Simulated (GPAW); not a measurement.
# LaCo2P2: which magnetic order is lowest

Does LaCo2P2 prefer parallel or opposed moments, or none?

Main program and level: GPAW 26.7.0; PBE; plane waves with GPAW's PAW setups, scalar-relativistic.

**Measured values to reproduce.**

“Co-existence of short- and long-range magnetic order in LaCo2P2” (2021, arxiv:2107.02560) quotes from earlier work for LaCo2P2, tetragonal ThCr2Si2-type (polycrystalline, earlier study): moment (ordered moment per Co, perpendicular to [001]) 0.44 ± 0.03 μB [Literature value from an earlier neutron study; in-plane direction not resolved by powder …].

This is a report of a sequence of runs, with most program output left out.

### 1. The starting structure

The structure is tetragonal, space group I4/mmm (No. 139). Conventional cell: a = 3.800 Å, b = 3.800 Å, c = 11.014 Å, α = 90.00°, β = 90.00°, γ = 90.00°. Nearest to La lie 8 P at 3.15 Å and 8 Co at 3.35 Å. Co has 4 P at 2.20 Å and 4 Co at 2.69 Å and 4 La at 3.35 Å nearest. Nearest to P lie 4 Co at 2.20 Å and 4 La at 3.15 Å. Farther neighbours are not listed.

Coordinates:

```cif
data_structure
_symmetry_space_group_name_H-M 'P 1'
_symmetry_Int_Tables_number 1
_cell_length_a 6.1277
_cell_length_b 6.1277
_cell_length_c 6.1277
_cell_angle_alpha 143.870
_cell_angle_beta 143.870
_cell_angle_gamma 52.022
_cell_volume 79.54
loop_
_atom_site_label
_atom_site_type_symbol
_atom_site_fract_x
_atom_site_fract_y
_atom_site_fract_z
_atom_site_occupancy
La1 La 0.00000 0.00000 0.00000 1
Co2 Co 0.75000 0.25000 0.50000 1
Co3 Co 0.25000 0.75000 0.50000 1
P4 P 0.35035 0.35035 0.00000 1
P5 P 0.64965 0.64965 0.00000 1
```

The cell comes from a database of computed structures and need not be the stable phase.

### 2. Order 1, typed as ferro ++

Parallel moments need no larger cell; this start tests for a ferromagnetic state only.

order1.py

```python
import json
import numpy as np
from ase import Atoms
from ase.parallel import paropen, parprint
from gpaw import GPAW

atoms = Atoms(['La', 'Co', 'Co', 'P', 'P'],
    cell=[[-1.90018932, 1.90018932, 5.50705003],
         [1.90018932, -1.90018932, 5.50705003],
         [1.90018932, 1.90018932, -5.50705003]],
    scaled_positions=[[0.0, 0.0, 0.0],
         [0.75, 0.25, 0.5],
         [0.25, 0.75, 0.5],
         [0.35034909, 0.35034909, 0.0],
         [0.64965091, 0.64965091, 0.0]],
    pbc=True,
    magmoms=[0.0, 2.0, 2.0, 0.0, 0.0])
atoms.calc = GPAW(mode={'name': 'pw', 'ecut': 700},
    xc='PBE',
    kpts={'size': (12, 12, 12), 'gamma': True},
    occupations={'name': 'fermi-dirac', 'width': 0.05},
    convergence={'density': 1e-05, 'energy': 1e-05},
    maxiter=200,
    symmetry={'tolerance': 1e-4},
    txt='order1.txt')
e = atoms.get_potential_energy(force_consistent=True)
res = {'free_energy': e, 'energy_sigma0': atoms.get_potential_energy(), 'fermi_energy': atoms.calc.get_fermi_level()}
res['moments'] = atoms.get_magnetic_moments().tolist()
res['total'] = atoms.get_magnetic_moment()
parprint('site moments (muB):', np.round(res['moments'], 3))
parprint(f"total moment: {res['total']:.3f} muB")
parprint(f'free energy: {e:.6f} eV')
atoms.calc.write('order1.gpw')
with paropen('results.json', 'w') as f:
    json.dump(res, f)
```

Launch:

```
$ OMP_NUM_THREADS=1 mpirun -n 8 gpaw python order1.py > order1.log
```

Run time: 3.7 min. Hardware: 8 MPI ranks of Arm Neoverse V1, shared host; peak memory 3.5 GiB; 29 min of CPU time.

The program warns that the cell vectors are strongly skewed. A reduced cell would be the safer input.

Spin moment in the augmentation sphere by atom:

```csv
atom,spin moment in the augmentation sphere (μB)
La1,0.004
Co2,0.509
Co3,0.509
P4,0.006
P5,0.006
```

This step gave:

- magnetization: 1.032 μB
- final state: ferromagnetic

After 14 cycles the largest moment stands at 0.509 μB.

### 3. Order 2, typed as antiferro +-

An opposed order shows whether the pairs that it reverses prefer unlike signs.

order2.py is the script of step 2 with these lines changed:

```diff
@@ -16,3 +16,3 @@
     pbc=True,
-    magmoms=[0.0, 2.0, 2.0, 0.0, 0.0])
+    magmoms=[0.0, 2.0, -2.0, 0.0, 0.0])
 atoms.calc = GPAW(mode={'name': 'pw', 'ecut': 700},
@@ -24,3 +24,3 @@
     symmetry={'tolerance': 1e-4},
-    txt='order1.txt')
+    txt='order2.txt')
 e = atoms.get_potential_energy(force_consistent=True)
@@ -32,3 +32,3 @@
 parprint(f'free energy: {e:.6f} eV')
-atoms.calc.write('order1.gpw')
+atoms.calc.write('order2.gpw')
 with paropen('results.json', 'w') as f:
```

Launch:

```
$ OMP_NUM_THREADS=1 mpirun -n 8 gpaw python order2.py > order2.log
```

The job ended after 5.6 min (8 MPI ranks; peak memory 3.5 GiB).

The spin moment in the augmentation sphere vanishes on all atoms.

Read from the output:

- final state: non-magnetic

It lies 29.4 meV a seeded atom over the first start.

### 4. Start 3: no spin polarisation

A run without seeds gives the energy of the state without moments.

nospin.py is the script of step 3 with these lines changed:

```diff
@@ -15,4 +15,3 @@
          [0.64965091, 0.64965091, 0.0]],
-    pbc=True,
-    magmoms=[0.0, 2.0, -2.0, 0.0, 0.0])
+    pbc=True)
 atoms.calc = GPAW(mode={'name': 'pw', 'ecut': 700},
@@ -24,11 +23,7 @@
     symmetry={'tolerance': 1e-4},
-    txt='order2.txt')
+    txt='nospin.txt')
 e = atoms.get_potential_energy(force_consistent=True)
 res = {'free_energy': e, 'energy_sigma0': atoms.get_potential_energy(), 'fermi_energy': atoms.calc.get_fermi_level()}
-res['moments'] = atoms.get_magnetic_moments().tolist()
-res['total'] = atoms.get_magnetic_moment()
-parprint('site moments (muB):', np.round(res['moments'], 3))
-parprint(f"total moment: {res['total']:.3f} muB")
 parprint(f'free energy: {e:.6f} eV')
-atoms.calc.write('order2.gpw')
+atoms.calc.write('nospin.gpw')
 with paropen('results.json', 'w') as f:
```

Launch:

```
$ OMP_NUM_THREADS=1 mpirun -n 8 gpaw python nospin.py > nospin.log
```

It took 99 s on 8 MPI ranks; peak memory 2.9 GiB; 13 min of CPU time.

Numbers from this step:

```yaml
final_state: non-magnetic (no spin polarisation)
```

It lies 29.4 meV a seeded atom over the first start.

### 5. The states side by side

These are free energies at a smearing of 0.05 eV, so its entropy term is in the differences. They are divided by the number of seeded atoms, so that cells of unlike size compare.

Orders:

```csv
start,final state,typed order kept,energy over the lowest (meV a seeded atom),largest site moment (μB),net moment (μB a primitive cell),mesh matched,CPU time (s)
ferro ++,ferromagnetic,yes,0,0.5091,1.032,yes,1752
antiferro +-,non-magnetic,no,29.37,0,0,yes,2689
no spin polarisation,non-magnetic,-,29.37,0,0,yes,792
```

### 6. Summary of results

```json
{
  "lowest state found": "ferromagnetic (typed ferro ++)",
  "largest site moment": "0.509 μB",
  "next state": "non-magnetic, 29.4 meV a seeded atom higher",
  "energy gained by spin polarisation": "29.4 meV a seeded atom"
}
```

The lowest state found is ferromagnetic, reached from the start ferro ++, with moments up to 0.509 μB. Spin polarisation gains little. 1 start left the typed pattern (a sign turned or a seeded moment died), so such an energy belongs to the state reached, not the one typed. Only 3 starts are shown; other collinear patterns, canted and longer-period orders are not. Computed site moments are spin alone, inside the augmentation sphere; measured ones also hold the orbital part and what lies outside the sphere, and fluctuations can lower them.

Comparison with the measured values:

| quantity | measured | PBE |
| --- | --- | --- |
| moment (Co) (μB) | 0.44 | 0.51 (+15.7 %) |

Measured values from arxiv:2107.02560 (2021).

Verdict: The moment is off by +15.7 %. No cell relaxation is part of this session.

[Logs and program files are shortened in this print: banners, set-up blocks, solver, clock and traceback lines can be left out without a mark of their own.]

[Logs are printed without paths, hosts, clocks, repeated set-up lines and the standing remarks that a program may print on its own settings, such as how far it seeks lower states.]

[Hosts, paths, dates, database ids (printed as entryN), source tags and the programs' standing remarks are cut or masked in the printed files.]

[Where a cell is said to come from a database of computed structures, the database is the Materials Project.]
